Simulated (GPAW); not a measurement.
An input for GPAW 26.7.0 (PtS2 (P-3m1)):

```python
import json
import numpy as np
from gpaw.mpi import world
from gpaw.response.g0w0 import G0W0

gw = G0W0('full.gpw',
    filename='gw',
    kpts=[0, 3, 4],
    bands=(12, 16),
    ecut=100,
    nbands=138,
    integrate_gamma='WS',
    ppa=True)
gw.calculate()
res = {mode: {k: v for k, v in r.items() if k != 'sigma_eskwn'}
       for mode, r in gw.all_results.items()}

if world.rank == 0:
    with open('result.json', 'w') as f:
        json.dump(res, f, default=lambda x: x.tolist())
```

```sh
mpirun -n 4 gpaw python run.py
```

The stored states that it reads are on a 3×3×2 mesh. It takes space group P-3m1 (No. 164, trigonal). The conventional cell has a = 3.549 Å, b = 3.549 Å, c = 5.597 Å, α = 90.00°, β = 90.00°, γ = 120.00°. Nearest to Pt lie 6 S at 2.39 Å. S has 3 Pt at 2.39 Å nearest. Farther neighbours and most contacts between anions are not listed.

How long will it take on 4 MPI ranks of AMD EPYC 7R32 (Zen 2), shared host, and how much memory?

It took 17 s; on shared hardware allow 8.5 s to 34 s. Peak host memory was 1.2 GiB.

The screening grows as filled bands × empty bands × pairs of k points, times the square of the screening basis for the matrix.

[Paths, hosts, dates, memory and timing lines, banners, echoed tables and standing remarks are left out of the program output.]

[Logs are printed without paths, hosts, clocks, repeated set-up lines and the standing remarks that a program may print on its own settings, such as how far it seeks lower states.]

[Runs of the session that timed out or met a known fault of the program may be left out.]

[Hosts, paths, dates, database ids (printed as entryN), source tags and the programs' standing remarks are cut or masked in the printed files.]
